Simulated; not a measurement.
# Screened interactions in TaS2 (P-3m1), part 2 of 2

Wanted: the parameters of a Hubbard-Kanamori model for TaS2 (P-3m1).

Non-magnetic LDA, then constrained RPA, plane waves, PAW.

So far. Step 3 (Constrained RPA: Ta t2g, bands v1 to c2, 6×6×4 mesh …): On the Ta t2g shell, screening brings the on-site interaction from 8.5 eV down to U = 1.52 eV.

### 4. Constrained RPA: Ta t2g + anion p, bands v7 to c2, 6×6×4 mesh, medium accuracy

Level of this step: constrained RPA on LDA, plane waves, PAW.

Input file input.yaml:

```yaml
crystal:
  lattice:
    - [2.36880772, -2.36880772, 0.0]
    - [-2.36880772, 0.0, -2.36880772]
    - [3.38327258, 3.38327258, -3.38327258]
  atoms:
    - { symbol: Ta, position: [0.0, 0.0, 0.0] }
    - { symbol: S, position: [0.3333333333, 0.6666666667, 0.25] }
    - { symbol: S, position: [0.6666666667, 0.3333333333, 0.75] }
kpoints:
  mp_grid: { grid: [12, 12, 4] }
hamiltonian:
  xc: lda
scf:
  occupations: { method: gaussian, width: 0.08 }
  n_extra_bands: 19
  max_iter: 150
  lower_state_search: "off"
output:
  crpa:
    kmesh: [6, 6, 4]
    target_bands: [v7, c2]
    projections:
      - { species: Ta, l: d, shell: 5, orbitals: [dxz, dyz, dxy] }
      - { species: S, l: p, shell: 3 }
  local_orbitals:
    kmesh: [6, 6, 4]
    orbitals:
      - { species: Ta, l: d, shell: 5, orbitals: [dxz, dyz, dxy] }
      - { species: S, l: p, shell: 3 }
    window: { bands: [v7, c2] }
    seedname: lo
```

On the command line:

```sh
$ dft run input.yaml --threads 4 --pin off --max-ram 14745MiB --backend cpu --events-out ev --progress --plain --runs-dir out
```

Numbers of over 12 decimals in the logs are rounded to 6 here.

What it wrote:

```text
[...]
Crystal: 3 atoms, lattice volume = 56.953 Å³
Basis set: ecut = 420 eV, 1135 PW (Γ)
Bands: 32, of which v1, the nominal top of the filled ones, is band 13 counted from 1 (12 counted from 0)
Symmetry: 12 space group operations
[...]
k-points: 69 of 576
[...]
SCF iter   1: F=—  HF=-11424.945751 eV  |F-HF|=—  |Δ(HF+E_count)|=         —  Δρ=7.94e-3  dr2=5.70e-2  ethr=1.77e-3  ⟨swp⟩=5.3  Hψ=11091  notcnv=0  defer=584
[...]
SCF iter   7: F=-11424.933412 eV  HF=-11424.933412 eV  |F-HF|=1.35e-9  |Δ(HF+E_count)|=   2.00e-8  Δρ=2.17e-6  dr2=4.19e-9  ethr=4.00e-10  ⟨swp⟩=8.1  Hψ=10392  notcnv=0
SCF 1 converged in 7 iterations: F = -11424.933412 eV  dr2 = 4.19e-9
[...]
cRPA screening: q 1/144
cRPA screening: q 2/144
cRPA screening: q 4/144 (q-point 3)
cRPA screening: q 5/144
cRPA screening: q 7/144 (q-point 6)
cRPA screening: q 9/144 (q-point 7)
cRPA screening: q 11/144 (q-point 8)
cRPA screening: q 13/144 (q-point 9)
cRPA screening: q 15/144 (q-point 10)
cRPA screening: q 17/144 (q-point 11)
cRPA screening: q 19/144 (q-point 12)
[...]
cRPA screening: q 25/144
[...]
cRPA screening: q 139/144 (q-point 84)
cRPA screening: q 141/144 (q-point 85)
cRPA screening: q 142/144 (q-point 86)
cRPA screening: q 144/144 (q-point 87)
SCF converged after 7 iterations
Free energy (F): -11424.933412 eV
[...]
Internal energy: -11424.927406 eV  (E = F + TS)
E sigma→0 (E₀):  -11424.930409 eV
Entropy (-TS):   -0.006006 eV (-2.002 meV/atom)
Fermi energy:    10.396716 eV
[...]
--- Band table (eV; the first three rows and the last of 69) ---
  k-point 0: bands = [... 9 lower, 9.1240, 9.6689, 9.6689, 10.3878, 10.3878, 10.6275, 14.4859, 14.4859, ... 15 higher]
  k-point 1: bands = [... 9 lower, 7.9274, 9.5976, 9.5976, 10.3731, 10.3731, 11.3044, 14.6922, 14.6922, ... 15 higher]
  k-point 2: bands = [... 9 lower, 6.8163, 9.5290, 9.5290, 10.3579, 10.3579, 11.6332, 14.9131, 14.9131, ... 15 higher]
  k-point 68: bands = [... 9 lower, 6.6369, 6.9065, 6.9065, 11.5964, 11.8142, 11.8142, 15.4571, 15.4571, ... 15 higher]
[...]
χ-basis size per q: N_G = 196..216
[...]
Each shell's averages of U are screened by what lies outside the whole window alone: parameters of one model of all the shells.
    Site 0, 5D, 3 of 5 d orbitals (Wannier functions 1, 2, 3; wannier90's mr 2, 3, 5):
      screened: U = 3.7105 eV, U' = 2.9950 eV, J = 0.3366 eV
      screened, to within: U = 4.6e-3 eV, U' = 4.6e-3 eV, J = 5.6e-4 eV
      bare: V = 11.3806 eV, V' = 10.4146 eV, J = 0.4533 eV
    Site 1, 3P, 3 of 3 p orbitals (Wannier functions 4, 5, 6; wannier90's mr 1, 2, 3):
      screened: U = 4.1472 eV, U' = 3.2262 eV, J = 0.3897 eV
      screened, to within: U = 5.3e-3 eV, U' = 5.3e-3 eV, J = 6.5e-4 eV
      bare: V = 11.8081 eV, V' = 10.3275 eV, J = 0.6252 eV
    Site 2, 3P, 3 of 3 p orbitals (Wannier functions 7, 8, 9; wannier90's mr 1, 2, 3):
      screened: U = 4.1472 eV, U' = 3.2262 eV, J = 0.3897 eV
      screened, to within: U = 5.3e-3 eV, U' = 5.3e-3 eV, J = 6.5e-4 eV
      bare: V = 11.8081 eV, V' = 10.3275 eV, J = 0.6252 eV
[...]
```

Run time: 17 min. Hardware: 4 threads of Arm Neoverse V1, shared host; peak memory 0.66 GiB; 67 min of CPU time.

This step gave:

```
U                                                 : 3.710 eV
U prime (inter-orbital)                           : 2.995 eV
J                                                 : 0.3366 eV
bare V                                            : 11.38 eV
bare J                                            : 0.4533 eV
stated bound on U                                 : 0.004533 eV
U over bare V                                     : 0.3260
electrons in the window                           : 13.00
head of the constrained inverse dielectric matrix : 0.2486
least eigenvalue of the projection's overlap      : 0.4496
target functions                                  : 9
bands in the sums                                 : 30
r.m.s. miss of the model bands                    : 0.01799 eV
width of the target bands                         : 10.01 eV
weight of the projected orbitals in the window    : 0.9348
```

On the Ta t2g shell, screening brings the on-site interaction from 11.4 eV down to U = 3.71 eV.

Kanamori averages over each shell's functions. Crpa shells, by row:

```tsv
site	element	shell	orbitals	U (eV)	U' (eV)	J (eV)	bare V (eV)	bare V' (eV)	bare J (eV)	bound on U (eV)
1	Ta	5D	3	3.71	2.995	0.3366	11.38	10.41	0.4533	0.004533
2	S	3P	3	4.147	3.226	0.3897	11.81	10.33	0.6252	0.005278
3	S	3P	3	4.147	3.226	0.3897	11.81	10.33	0.6252	0.005279
```

Density-density elements U_iijj, eV. U matrix, by row:

```tsv
orbital	Ta1 dxz	Ta1 dyz	Ta1 dxy	S2 pz	S2 px	S2 py	S3 pz	S3 px	S3 py
Ta1 dxz	3.71	2.995	2.995	2.034	1.582	1.519	0.655	0.655	0.643
Ta1 dyz	2.995	3.71	2.995	2.034	1.519	1.582	0.635	0.639	0.63
Ta1 dxy	2.995	2.995	3.71	1.683	1.35	1.35	0.639	0.635	0.63
S2 pz	2.034	2.034	1.683	4.147	3.226	3.226	0.784	0.833	0.781
S2 px	1.582	1.519	1.35	3.226	4.147	3.226	0.833	0.9	0.833
S2 py	1.519	1.582	1.35	3.226	3.226	4.147	0.781	0.833	0.784
S3 pz	0.655	0.635	0.639	0.784	0.833	0.781	4.147	3.226	3.226
S3 px	0.655	0.639	0.635	0.833	0.9	0.833	3.226	4.147	3.226
S3 py	0.643	0.63	0.63	0.781	0.833	0.784	3.226	3.226	4.147
```

Exchange elements U_ijji, eV. J matrix, by row:

```tsv
orbital	Ta1 dxz	Ta1 dyz	Ta1 dxy	S2 pz	S2 px	S2 py	S3 pz	S3 px	S3 py
Ta1 dxz	-	0.337	0.337	0.149	0.048	0.011	0.001	0.001	0
Ta1 dyz	0.337	-	0.337	0.149	0.011	0.048	0	0	0
Ta1 dxy	0.337	0.337	-	0.032	0.005	0.005	0	0	0
S2 pz	0.149	0.149	0.032	-	0.39	0.39	0.001	0.005	0.001
S2 px	0.048	0.011	0.005	0.39	-	0.39	0.005	0.012	0.005
S2 py	0.011	0.048	0.005	0.39	0.39	-	0.001	0.005	0.001
S3 pz	0.001	0	0	0.001	0.005	0.001	-	0.39	0.39
S3 px	0.001	0	0	0.005	0.012	0.005	0.39	-	0.39
S3 py	0	0	0	0.001	0.005	0.001	0.39	0.39	-
```

Projected local orbitals of the target window. Electronic bands along the path, in eV, zero at the Fermi level; # counts the bands kept:

```tsv
point	#4	#5	#6	#7	#8	#9
Γ	-1.27	-0.73	-0.73	-0.01	-0.01	0.23
halfway	-3.93	-2.15	-1.73	-0.44	1.58	1.59
M	-4.07	-3.42	-2.21	-0.81	2.39	2.94
halfway	-3.88	-3.73	-3.10	0.46	2.16	2.51
K	-3.76	-3.76	-3.13	1.11	2.12	2.12
halfway	-3.69	-3.22	-1.81	0.12	1.19	2.24
Γ	-1.27	-0.73	-0.73	-0.01	-0.01	0.23
halfway	-2.47	-0.80	-0.80	-0.02	-0.02	0.91
A	-3.58	-0.87	-0.87	-0.04	-0.04	1.24
halfway	-3.91	-2.33	-2.16	-0.45	1.69	2.21
L	-4.20	-2.17	-1.92	-1.27	2.39	2.93
halfway	-4.10	-3.39	-2.60	-0.16	2.11	2.39
H	-3.76	-3.49	-3.49	1.20	1.42	1.42
halfway	-3.46	-3.33	-2.18	0.53	0.72	2.64
A	-3.58	-0.87	-0.87	-0.04	-0.04	1.24
jump to L	-4.20	-2.17	-1.92	-1.27	2.39	2.93
halfway	-4.14	-2.86	-2.06	-0.95	2.39	2.93
M	-4.07	-3.42	-2.21	-0.81	2.39	2.94
jump to H	-3.76	-3.49	-3.49	1.20	1.42	1.42
halfway	-3.62	-3.62	-3.43	1.16	1.73	1.73
K	-3.76	-3.76	-3.13	1.11	2.12	2.12
```

The same for Kohn-Sham, solved directly:

```tsv
point	#4	#5	#6	#7	#8	#9
Γ	-1.27	-0.73	-0.73	-0.01	-0.01	0.23
M	-4.07	-3.42	-2.21	-0.81	2.39	2.94
K	-3.76	-3.76	-3.13	1.11	2.12	2.12
Γ	-1.27	-0.73	-0.73	-0.01	-0.01	0.23
A	-3.58	-0.87	-0.87	-0.04	-0.04	1.24
L	-4.20	-2.17	-1.92	-1.27	2.39	2.93
H	-3.76	-3.49	-3.49	1.20	1.42	1.42
A	-3.58	-0.87	-0.87	-0.04	-0.04	1.24
L	-4.20	-2.17	-1.92	-1.27	2.39	2.93
M	-4.07	-3.42	-2.21	-0.81	2.39	2.94
H	-3.76	-3.49	-3.49	1.20	1.42	1.42
K	-3.76	-3.76	-3.13	1.11	2.12	2.12
```

The first set of electronic bands as a text plot (rows in eV):

```
    2.7 |      ****     **               ****     ***    ****
    2.3 |     **********  *           ********   *   **  ****
    1.9 |    **       **   *         * **     * *      *       **
    1.5 |   *           **  *      ** *        *        *    **
    1.1 |  **       ****  **     **  *         ***           ****
    0.6 | *        *    *   **  *   *            *******
    0.2 |**              *******   ***        *      ****
   -0.2 |  **     *            ****   *      *
   -0.6 |    *****             **      *    *               *
   -1.0 |***                ***  ***    ****            * **
   -1.4 | * *              * * *   **                   **
   -1.9 | ***             *  *      *** ****           * **
   -2.3 |    *****       *  *   *     *******      ***** * **
   -2.7 |  *  *        **  **    *   *      **    *  ***  *
   -3.1 |      *  *****   *        **         *  *   *  *  *    *
   -3.5 |   *   ** *     ***      *   *      ********       ****
   -3.9 |  ***************  **      ******   *******  **   ***  *
   -4.4 |**    *****    *  *  ******     *****   *  **  *****
   -4.8 |  **** *** *  ** * **      *         *        *    *
   -5.2 |    ***   ** * ****         *** *****  *   ***  ***
   -5.6 |    *       **** *       *** * *     ******** **    ****
   -6.0 |     *       **   *           *      * ***
   -6.4 |  **  *   **       *   **      *    *
   -6.9 |**     ***          ***         ****            ****
         Γ       M   K         Γ   A       L   H        A|L M|H K
```

Onsite levels, by row:

```tsv
orbital	level less Fermi level (eV)
Ta1 dxz	-0.1978
Ta1 dyz	-0.1978
Ta1 dxy	-0.1978
S2 pz	-3.372
S2 px	-3.372
S2 py	-3.372
S3 pz	-3.372
S3 px	-3.372
S3 py	-3.372
```

Largest distinct elements between sites. Hoppings, by row:

```tsv
from	to	cell	distance (Å)	t (eV)
S2 pz	Ta1 dyz	1 1 0	2.426	-1.208
S2 px	S3 px	-1 1 -1	4.853	0.9398
Ta1 dxz	Ta1 dxz	0 -1 0	3.35	-0.8976
S3 py	S2 py	1 0 0	3.511	0.3188
S2 pz	S2 pz	0 1 0	3.35	0.2533
Ta1 dxy	Ta1 dxy	0 1 0	3.35	0.2453
Ta1 dyz	Ta1 dxz	1 0 0	3.35	-0.2407
S2 px	S3 px	0 1 -1	3.511	0.2251
S3 px	S3 pz	0 1 0	3.35	0.21
S3 pz	S3 px	0 1 0	3.35	0.1712
Ta1 dxy	Ta1 dxy	-2 0 0	6.7	0.1403
S3 py	S2 py	1 -1 1	4.853	-0.1314
```

### 5. The windows together

Times are wall times on 4 threads of Arm Neoverse V1, shared host, good to a factor of about two.

```tsv
target	bands	functions	width (eV)	bare V (eV)	U (eV)	U′ (eV)	J (eV)	U/V	time
Ta t2g	v1–c2	3	4.21	8.50	1.52	1.10	0.19	0.18	95 s
Ta t2g + anion p	v7–c2	9	10.01	11.38	3.71	3.00	0.34	0.33	17 min
```

### 6. Summary of results

```yaml
ta_t2g: U 1.52 eV, U′ 1.10 eV, J 0.19 eV, bare V 8.5 eV
ta_t2g_anion_p: U 3.71 eV, U′ 3.00 eV, J 0.34 eV, bare V 11.4 eV
method: constrained RPA on non-magnetic LDA, 6×6×4 mesh, static; search for lower states off
```

For Ta t2g, screening cuts the on-site interaction from 8.50 eV to 1.52 eV. U − 2J differs from U′ by +0.04 eV, so the Kanamori relation holds well. U is 0.36 times the width of the target bands. With the window Ta t2g + anion p U becomes 3.71 eV and the bare V 11.38 eV, so U/V goes from 0.18 to 0.33. The parent state is non-magnetic and the interaction static (zero frequency); U depends on the window and the orbitals, so it belongs to this model alone. The bands cross the Fermi level under this constraint, which need not be the crystal's state: magnetic order, correlation or a lattice distortion may open a gap. Spin-orbit coupling, which is strong for atoms this heavy, is left out. A window that holds the anion p bands defines a model with explicit ligands; its U belongs to that model and is not the U of DFT+U.

[Paths, hosts, dates, memory and timing lines, banners, echoed tables and standing remarks are left out of the program output.]

[Logs are printed without paths, hosts, clocks, repeated set-up lines and the standing remarks that a program may print on its own settings, such as how far it seeks lower states.]

[Runs of the session that timed out or met a known fault of the program may be left out.]

[Hosts, paths, dates, database ids (printed as entryN), source tags and the programs' standing remarks are cut or masked in the printed files.]
